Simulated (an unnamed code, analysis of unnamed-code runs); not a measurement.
# BaSnF6 (R-3), nudged elastic band: F_i by the interstitialcy path (q = 0), part 2 of 3

How high is the barrier when F changes place in BaSnF6 (R-3)? The case: F_i by the interstitialcy path, charge 0, in a cell of 64 host atoms with 1 F put in.

unnamed code; plane-wave PAW DFT, PBEsol; nudged elastic band between two relaxed defect structures.

So far: The starting structure; Relaxation of the start point, charge 0; Relaxation of the end point, charge 0.

## 4. Nudged elastic band, charge 0

5 movable images are laid between the ends on a pair-potential path, which keeps atoms from colliding in the first guess. Each image feels the true force across the path and a spring force along it. The highest image is set to climb to the top of the path.

This step: plane-wave PAW DFT, PBEsol; nudged elastic band between two relaxed defect structures.

Input file q0_M1.neb/input.yaml:

```yaml
crystal:
  lattice:
    - [7.42103037, 4.28453385, 4.90544117]
    - [-7.42103037, 4.28453385, 4.90544117]
    - [0.0, -8.5690678, 4.90544108]
  atoms:
    - { symbol: Ba, position: [0.00187863, -0.00395063, -0.00028483] }
    - { symbol: Sn, position: [0.243612, 0.24756426, 0.24972257] }
    - { symbol: F, position: [0.12441834, 0.08221274, 0.2863149] }
    - { symbol: F, position: [0.26871957, 0.10502032, 0.09171764] }
    - { symbol: F, position: [0.41640514, 0.2283739, 0.36474821] }
    - { symbol: F, position: [0.19240662, 0.34801142, 0.4192814] }
    - { symbol: F, position: [0.33315716, 0.46342602, 0.2779116] }
    - { symbol: F, position: [0.08346846, 0.28287071, 0.12587191] }
    - { symbol: Ba, position: [0.00074999, -0.00220025, 0.49649301] }
    - { symbol: Sn, position: [0.24693475, 0.24818863, 0.74672198] }
    - { symbol: F, position: [0.13292414, 0.07997281, 0.78253515] }
    - { symbol: F, position: [0.28770923, 0.13095047, 0.58271363] }
    - { symbol: F, position: [0.40998345, 0.21644137, 0.87229478] }
    - { symbol: F, position: [0.20144825, 0.37247373, 0.90119269] }
    - { symbol: F, position: [0.37080084, 0.41264118, 0.7133131] }
    - { symbol: F, position: [0.0782248, 0.27483335, 0.62745388] }
    - { symbol: Ba, position: [0.00227588, 0.50110067, -0.00202308] }
    - { symbol: Sn, position: [0.25413443, 0.74892921, 0.2504352] }
    - { symbol: F, position: [0.12568885, 0.59030412, 0.28631611] }
    - { symbol: F, position: [0.28978326, 0.627835, 0.08634947] }
    - { symbol: F, position: [0.41946094, 0.72437832, 0.37696355] }
    - { symbol: F, position: [0.21677633, 0.87231609, 0.41227102] }
    - { symbol: F, position: [0.37640899, 0.91293691, 0.21622096] }
    - { symbol: F, position: [0.09086822, 0.78299514, 0.12636714] }
    - { symbol: Ba, position: [-0.00088453, 0.49734107, 0.49844888] }
    - { symbol: Sn, position: [0.25094042, 0.74898374, 0.74368408] }
    - { symbol: F, position: [0.12842053, 0.58591118, 0.77868734] }
    - { symbol: F, position: [0.2855949, 0.62571864, 0.58075422] }
    - { symbol: F, position: [0.41699077, 0.714023, 0.86312094] }
    - { symbol: F, position: [0.21871145, 0.86674213, 0.91065329] }
    - { symbol: F, position: [0.37144132, 0.91415535, 0.71037776] }
    - { symbol: F, position: [0.08582405, 0.78322888, 0.62364054] }
    - { symbol: Ba, position: [0.49818785, 0.0003884, -0.00116118] }
    - { symbol: Sn, position: [0.75447505, 0.24764248, 0.24654742] }
    - { symbol: F, position: [0.62702509, 0.08675991, 0.28020958] }
    - { symbol: F, position: [0.79296952, 0.12338097, 0.08636414] }
    - { symbol: F, position: [0.91327676, 0.21174449, 0.37242327] }
    - { symbol: F, position: [0.71620406, 0.37014032, 0.40932885] }
    - { symbol: F, position: [0.87676017, 0.41310653, 0.21549355] }
    - { symbol: F, position: [0.59919654, 0.28126104, 0.11571886] }
    - { symbol: Ba, position: [0.50028794, 0.00110913, 0.49717133] }
    - { symbol: Sn, position: [0.75280941, 0.24766616, 0.74770058] }
    - { symbol: F, position: [0.62884338, 0.08708527, 0.78589618] }
    - { symbol: F, position: [0.7808493, 0.12449769, 0.58222033] }
    - { symbol: F, position: [0.91635403, 0.21278562, 0.86806275] }
    - { symbol: F, position: [0.72162724, 0.37416226, 0.91003842] }
    - { symbol: F, position: [0.8710336, 0.41239436, 0.7097281] }
    - { symbol: F, position: [0.58716522, 0.28413326, 0.62857594] }
    - { symbol: Ba, position: [0.51001197, 0.50728137, -0.01413768] }
    - { symbol: Sn, position: [0.74811252, 0.74726372, 0.24859681] }
    - { symbol: F, position: [0.62401692, 0.58259215, 0.27879033] }
    - { symbol: F, position: [0.78482142, 0.62767616, 0.08339209] }
    - { symbol: F, position: [0.91074513, 0.71092165, 0.36996468] }
    - { symbol: F, position: [0.71369056, 0.86932732, 0.41211574] }
    - { symbol: F, position: [0.87183519, 0.90991951, 0.21497072] }
    - { symbol: F, position: [0.58639809, 0.78340661, 0.12440249] }
    - { symbol: Ba, position: [0.5112523, 0.50203603, 0.50919691] }
    - { symbol: Sn, position: [0.75398115, 0.75416609, 0.74811409] }
    - { symbol: F, position: [0.63452508, 0.58636914, 0.78011706] }
    - { symbol: F, position: [0.78655962, 0.63180327, 0.58363588] }
    - { symbol: F, position: [0.91677859, 0.71684761, 0.8691679] }
    - { symbol: F, position: [0.71593759, 0.8703335, 0.91313291] }
    - { symbol: F, position: [0.8747288, 0.91814631, 0.71502246] }
    - { symbol: F, position: [0.58821559, 0.78724406, 0.62917093] }
    - { symbol: F, position: [0.3670329, 0.34152871, 0.11874907] }
basis:
  ecutwfc: 420
  xc_grid: 2
hamiltonian:
  xc: pbesol
kpoints:
  mp_grid: { grid: [1, 1, 1], shift: [0.25, 0.25, 0.25] }
magnetization:
  spin_polarized: true
  initial_magnetization: 1
  spin_locking: { lock_magnetization: hard }
scf:
  occupations: { method: fixed }
  max_iter: 120
output:
  forces: true
neb:
  images: 5
  f_tol: 0.04
  climbing: true
  initial_path: idpp
  max_iterations: 45
  order_check: false
  final_atoms:
    - { symbol: Ba, position: [-0.00440057, 0.01480648, -0.01214162] }
    - { symbol: Sn, position: [0.25409461, 0.25262464, 0.2503554] }
[... 1 atom line left out ...]
    - { symbol: F, position: [0.1585824, -0.12436381, 0.12604499] }
    - { symbol: F, position: [0.42212051, 0.21629306, 0.36425956] }
[... 1 atom line left out ...]
    - { symbol: F, position: [0.37189704, 0.41702727, 0.21100048] }
    - { symbol: F, position: [0.09007544, 0.28741142, 0.12673203] }
[... 1 atom line left out ...]
    - { symbol: Sn, position: [0.25457412, 0.25216761, 0.74425569] }
    - { symbol: F, position: [0.1280781, 0.08990462, 0.77547928] }
[... 1 atom line left out ...]
    - { symbol: F, position: [0.41528305, 0.21406457, 0.86810734] }
    - { symbol: F, position: [0.21814969, 0.37132083, 0.90996096] }
[... 18 atom lines left out ...]
    - { symbol: Ba, position: [0.50199608, 0.0014785, -0.00067554] }
[... 6 atom lines left out ...]
    - { symbol: F, position: [0.58849444, 0.28997362, 0.12590336] }
[... 24 atom lines left out ...]
    - { symbol: F, position: [0.28594465, 0.12810523, 0.0866888] }
```

The run is started by

```
$ dft run input.yaml --threads 32 --pin off --max-ram 84787MiB --backend cuda --events-out ev --progress --plain --runs-dir out --max-vram 78GiB
```

Numbers of over 12 decimals in the logs are rounded to 6 here.

The program printed:

```text
Warning: neb: disabling space-group detection — the band's intermediate images generally break the endpoint symmetry, so the full k-mesh is solved, and no spatial operation symmetrises the density, ex [...]
[...]
Crystal: 65 atoms, lattice volume = 935.830 Å³
Basis set: ecut = 420 eV, 18341 PW (Γ), exchange–correlation on 144×144×144 points (8 copies of the dense FFT grid, shifted against one another)
Bands: 333, of which v1, the nominal top of the filled ones, is band 268 counted from 1 (267 counted from 0)
[...]
SCF iter   2: F=—  HF=-133793.692069 eV  |F-HF|=—  |Δ(HF+E_count)|=    2.32e1  Δρ=2.87e-2 (↑2.57e-2 ↓2.87e-2)  dr2=3.10e1  dr2_m=6.05e-1  M=1.000 μB ∫|m|=1.187 μB  β_m=0.44  ethr=3.10e-3  ⟨swp⟩=4.0  H [...]
[...]
SCF iter  13: F=-133780.326681 eV  HF=-133780.326681 eV  |F-HF|=2.85e-8  |Δ(HF+E_count)|=   1.26e-7  Δρ=2.08e-6 (↑1.76e-6 ↓2.08e-6)  dr2=9.24e-8  dr2_m=1.22e-9  M=1.000 μB ∫|m|=1.106 μB  ethr=1.87e-11 [...]
SCF 1 converged in 13 iterations: F = -133780.326681 eV  dr2 = 9.24e-8
[...]
SCF 11 converged in 16 iterations: F = -133779.620872 eV  dr2 = 3.80e-9
[...]
SCF 56 converged in 8 iterations: F = -133780.087468 eV  dr2 = 1.07e-8
[...]
SCF 59 converged in 12 iterations: F = -133780.087468 eV  dr2 = 8.83e-9
[...]
SCF converged after 8 iterations
[...]
```

The job ended after 29 s (1 × NVIDIA GB200 with 32 threads of Arm Neoverse V2, shared host; peak memory 2.6 GiB; 2.3 min of CPU time).

The path, image by image:

```
image  path (Å)  energy (eV)       F4: x, y, z (Å)
    0     0.000       0.0000   1.215, 0.815, 2.283
    1     0.914       0.1000   1.300, 0.535, 2.144
    2     1.828       0.0930   1.304, 0.270, 2.030
    3     2.741       0.0610  1.250, -0.198, 2.026
    4     3.655       0.2400  1.589, -0.370, 1.548
    5     4.568       0.0600  1.945, -0.811, 1.200
    6     5.481       0.0000  2.100, -0.933, 0.786
```

This step gave:

```
free energy                           : -133780.0875 eV
total moment                          : 1 μB
integral of the absolute spin density : 1.111 μB
spin contamination                    : 0.002375
barrier forward                       : 0.2392 eV
barrier backward                      : 0.2398 eV
end less start                        : -5.78e-4 eV
hop length                            : 2.123 Å
```

Track of the atom that was set to move:

```
image  x (Å)  y (Å)  z (Å)  nearest neighbour  distance (Å)
    0  0.189  2.018  4.058                  F         1.944
    1  0.517  1.961  3.663                  F         2.016
    2  1.116  1.718  3.289                  F         1.928
    3  1.149  1.601   2.84                  F         1.978
    4  1.223  1.177   2.76                  F         1.999
    5  1.217  1.015  2.561                 Sn         1.988
    6  1.171  1.031  2.456                 Sn         1.985
```

The band met its tolerance of 0.04 eV/Å after 11 iterations, with image 4 on top (the start counts as 0). F4, which moves farthest between the ends, has 1 Sn at 2.02 Å nearest at the start and 2 F at 2.00 to 2.18 Å at the top. The path has 2 maxima, and only the highest was climbed; it lies 0.18 eV above the dip at image 3.

## 5. Single point at the start point, PBEsol, denser k-mesh

Three single points on a mesh of more k-points (start, top, end) test the sampling. The start is shown; top and end are run alike.

This step: plane-wave PAW DFT, PBEsol; single point of a defect supercell on a structure of the PBEsol path.

Input file q0_M1.start.mesh/input.yaml:

```yaml
crystal:
  lattice:
    - [7.42103037, 4.28453385, 4.90544117]
    - [-7.42103037, 4.28453385, 4.90544117]
    - [0.0, -8.5690678, 4.90544108]
  atoms:
    - { symbol: Ba, position: [0.00187863, -0.00395063, -0.00028483] }
    - { symbol: Sn, position: [0.243612, 0.24756426, 0.24972257] }
[... 1 atom line left out ...]
    - { symbol: F, position: [0.26871957, 0.10502032, 0.09171764] }
    - { symbol: F, position: [0.41640514, 0.2283739, 0.36474821] }
[... 1 atom line left out ...]
    - { symbol: F, position: [0.33315716, 0.46342602, 0.2779116] }
    - { symbol: F, position: [0.08346846, 0.28287071, 0.12587191] }
[... 1 atom line left out ...]
    - { symbol: Sn, position: [0.24693475, 0.24818863, 0.74672198] }
    - { symbol: F, position: [0.13292414, 0.07997281, 0.78253515] }
[... 1 atom line left out ...]
    - { symbol: F, position: [0.40998345, 0.21644137, 0.87229478] }
    - { symbol: F, position: [0.20144825, 0.37247373, 0.90119269] }
[... 18 atom lines left out ...]
    - { symbol: Ba, position: [0.49818785, 0.0003884, -0.00116118] }
[... 6 atom lines left out ...]
    - { symbol: F, position: [0.59919654, 0.28126104, 0.11571886] }
[... 24 atom lines left out ...]
    - { symbol: F, position: [0.3670329, 0.34152871, 0.11874907] }
basis:
  ecutwfc: 420
  xc_grid: 2
hamiltonian:
  xc: pbesol
kpoints:
  mp_grid: { grid: [2, 2, 2], shift: [0.5, 0.5, 0.5] }
magnetization:
  spin_polarized: true
  initial_magnetization: 1
  spin_locking: { lock_magnetization: hard }
scf:
  occupations: { method: fixed }
  max_iter: 120
output:
  forces: true
  eigenvalues: true
checkpoint:
  write: "../q0_M1.start.mesh.run"
  compress: false
  write_wavefunctions: false
  write_every: 100000
```

The program printed:

```text
[...]
Crystal: 65 atoms, lattice volume = 935.830 Å³
Basis set: ecut = 420 eV, 18341 PW (Γ), exchange–correlation on 144×144×144 points (8 copies of the dense FFT grid, shifted against one another)
Bands: 333, of which v1, the nominal top of the filled ones, is band 268 counted from 1 (267 counted from 0)
[...]
SCF iter   1: F=—  HF=-133816.885114 eV  |F-HF|=—  |Δ(HF+E_count)|=         —  Δρ=5.79e-2 (↑5.35e-2 ↓5.79e-2)  dr2=1.01e2  dr2_m=9.61e-1  M=1.000 μB ∫|m|=1.097 μB  β_m=0.30  ethr=3.10e-3  ⟨swp⟩=6.0  H [...]
[...]
SCF iter   2: F=—  HF=-133793.781477 eV  |F-HF|=—  |Δ(HF+E_count)|=    2.31e1  Δρ=2.87e-2 (↑2.57e-2 ↓2.87e-2)  dr2=3.11e1  dr2_m=6.03e-1  M=1.000 μB ∫|m|=1.129 μB  β_m=0.44  ethr=3.10e-3  ⟨swp⟩=3.9  H [...]
[...]
SCF iter   5: F=—  HF=-133780.388514 eV  |F-HF|=—  |Δ(HF+E_count)|=   2.91e-2  Δρ=6.50e-3 (↑2.62e-3 ↓6.50e-3)  dr2=5.57e-1  dr2_m=5.03e-2  M=1.000 μB ∫|m|=1.109 μB  β_m=0.59  ethr=1.05e-4  ⟨swp⟩=3.6   [...]
SCF iter   6: F=—  HF=-133780.330450 eV  |F-HF|=—  |Δ(HF+E_count)|=   5.81e-2  Δρ=1.44e-3 (↑1.10e-3 ↓1.44e-3)  dr2=4.68e-2  dr2_m=8.60e-4  M=1.000 μB ∫|m|=1.107 μB  β_m=0.56  ethr=1.04e-4  ⟨swp⟩=3.0   [...]
[...]
SCF 1 converged in 13 iterations: F = -133780.331820 eV  dr2 = 9.12e-8
[...]
SCF converged after 13 iterations
[...]
```

The job ended after 2.2 s (1 × NVIDIA GB200 with 32 threads; peak memory 1.5 GiB).

Read from the output:

```
free energy                           : -133780.3318 eV
total moment                          : 1 μB
integral of the absolute spin density : 1.107 μB
spin contamination                    : 0.002123
```

## 6. Barrier from single points, PBEsol, denser k-mesh

Analysis of the runs above: barrier from PBEsol single points on the PBEsol path.

It gives:

| Item | Value |
| --- | --- |
| barrier forward | 0.2391 eV |
| barrier backward | 0.2397 eV |
| end less start | -5.30e-4 eV |

This gives 0.239 eV against the band's 0.239 eV (backward 0.240 against 0.240 eV). This mesh holds only the band's own point and its sign variants, so it tests the average over those and no finer sampling.

## 7. Single point at the start point, LDA

Three single points with LDA show how much the barrier depends on that choice; lattice and path are kept. The start is shown; top and end are run alike.

This step: plane-wave PAW DFT, LDA; single point of a defect supercell on a structure of the PBEsol path.

q0_M1.start.lda/input.yaml, as its differences from q0_M1.start.mesh/input.yaml of step 5:

```diff
@@ -30,5 +30,5 @@
 hamiltonian:
-  xc: pbesol
+  xc: lda
 kpoints:
-  mp_grid: { grid: [2, 2, 2], shift: [0.5, 0.5, 0.5] }
+  mp_grid: { grid: [1, 1, 1], shift: [0.25, 0.25, 0.25] }
 magnetization:
@@ -44,3 +44,3 @@
 checkpoint:
-  write: "../q0_M1.start.mesh.run"
+  write: "../q0_M1.start.lda.run"
   compress: false
```

The program printed:

```text
[...]
Crystal: 65 atoms, lattice volume = 935.830 Å³
Basis set: ecut = 420 eV, 18341 PW (Γ), exchange–correlation on 144×144×144 points (8 copies of the dense FFT grid, shifted against one another)
Bands: 333, of which v1, the nominal top of the filled ones, is band 268 counted from 1 (267 counted from 0)
[...]
SCF iter   1: F=—  HF=-132266.434977 eV  |F-HF|=—  |Δ(HF+E_count)|=         —  Δρ=5.95e-2 (↑5.51e-2 ↓5.95e-2)  dr2=1.07e2  dr2_m=9.52e-1  M=1.000 μB ∫|m|=1.097 μB  β_m=0.30  ethr=3.10e-3  ⟨swp⟩=6.0  H [...]
[...]
SCF iter   2: F=—  HF=-132241.439105 eV  |F-HF|=—  |Δ(HF+E_count)|=    2.50e1  Δρ=2.85e-2 (↑2.55e-2 ↓2.85e-2)  dr2=3.12e1  dr2_m=6.03e-1  M=1.000 μB ∫|m|=1.172 μB  β_m=0.43  ethr=3.10e-3  ⟨swp⟩=4.0  H [...]
[...]
SCF iter   5: F=—  HF=-132227.182159 eV  |F-HF|=—  |Δ(HF+E_count)|=   2.97e-2  Δρ=6.70e-3 (↑2.71e-3 ↓6.70e-3)  dr2=5.94e-1  dr2_m=5.30e-2  M=1.000 μB ∫|m|=1.106 μB  β_m=0.58  ethr=1.14e-4  ⟨swp⟩=4.0   [...]
SCF iter   6: F=—  HF=-132227.092299 eV  |F-HF|=—  |Δ(HF+E_count)|=   8.99e-2  Δρ=1.53e-3 (↑9.34e-4 ↓1.53e-3)  dr2=4.18e-2  dr2_m=2.05e-3  M=1.000 μB ∫|m|=1.103 μB  β_m=0.54  ethr=1.11e-4  ⟨swp⟩=3.0   [...]
[...]
SCF 1 converged in 13 iterations: F = -132227.085067 eV  dr2 = 9.44e-8
[...]
SCF converged after 13 iterations
[...]
```

It took 1.4 s on 1 × NVIDIA GB200 with 32 threads; peak memory 1.4 GiB.

Numbers from this step:

```yaml
free_energy: -132227.0851 eV
total_moment: 1 μB
integral_of_the_absolute_spin_density: 1.102 μB
spin_contamination: 0.001856
```

## 8. Barrier from single points, LDA

Analysis of the runs above: barrier from LDA single points on the PBEsol path.

It gives:

```
barrier forward  : 0.2209 eV
barrier backward : 0.2237 eV
end less start   : -0.002834 eV
```

This gives 0.221 eV against the band's 0.239 eV.

(Continued in part 3 of 3.)

[Logs are printed without paths, hosts, clocks, repeated set-up lines and the standing remarks that a program may print on its own settings, such as how far it seeks lower states.]

[Hosts, paths, dates, database ids (printed as entryN), source tags and the programs' standing remarks are cut or masked in the printed files.]
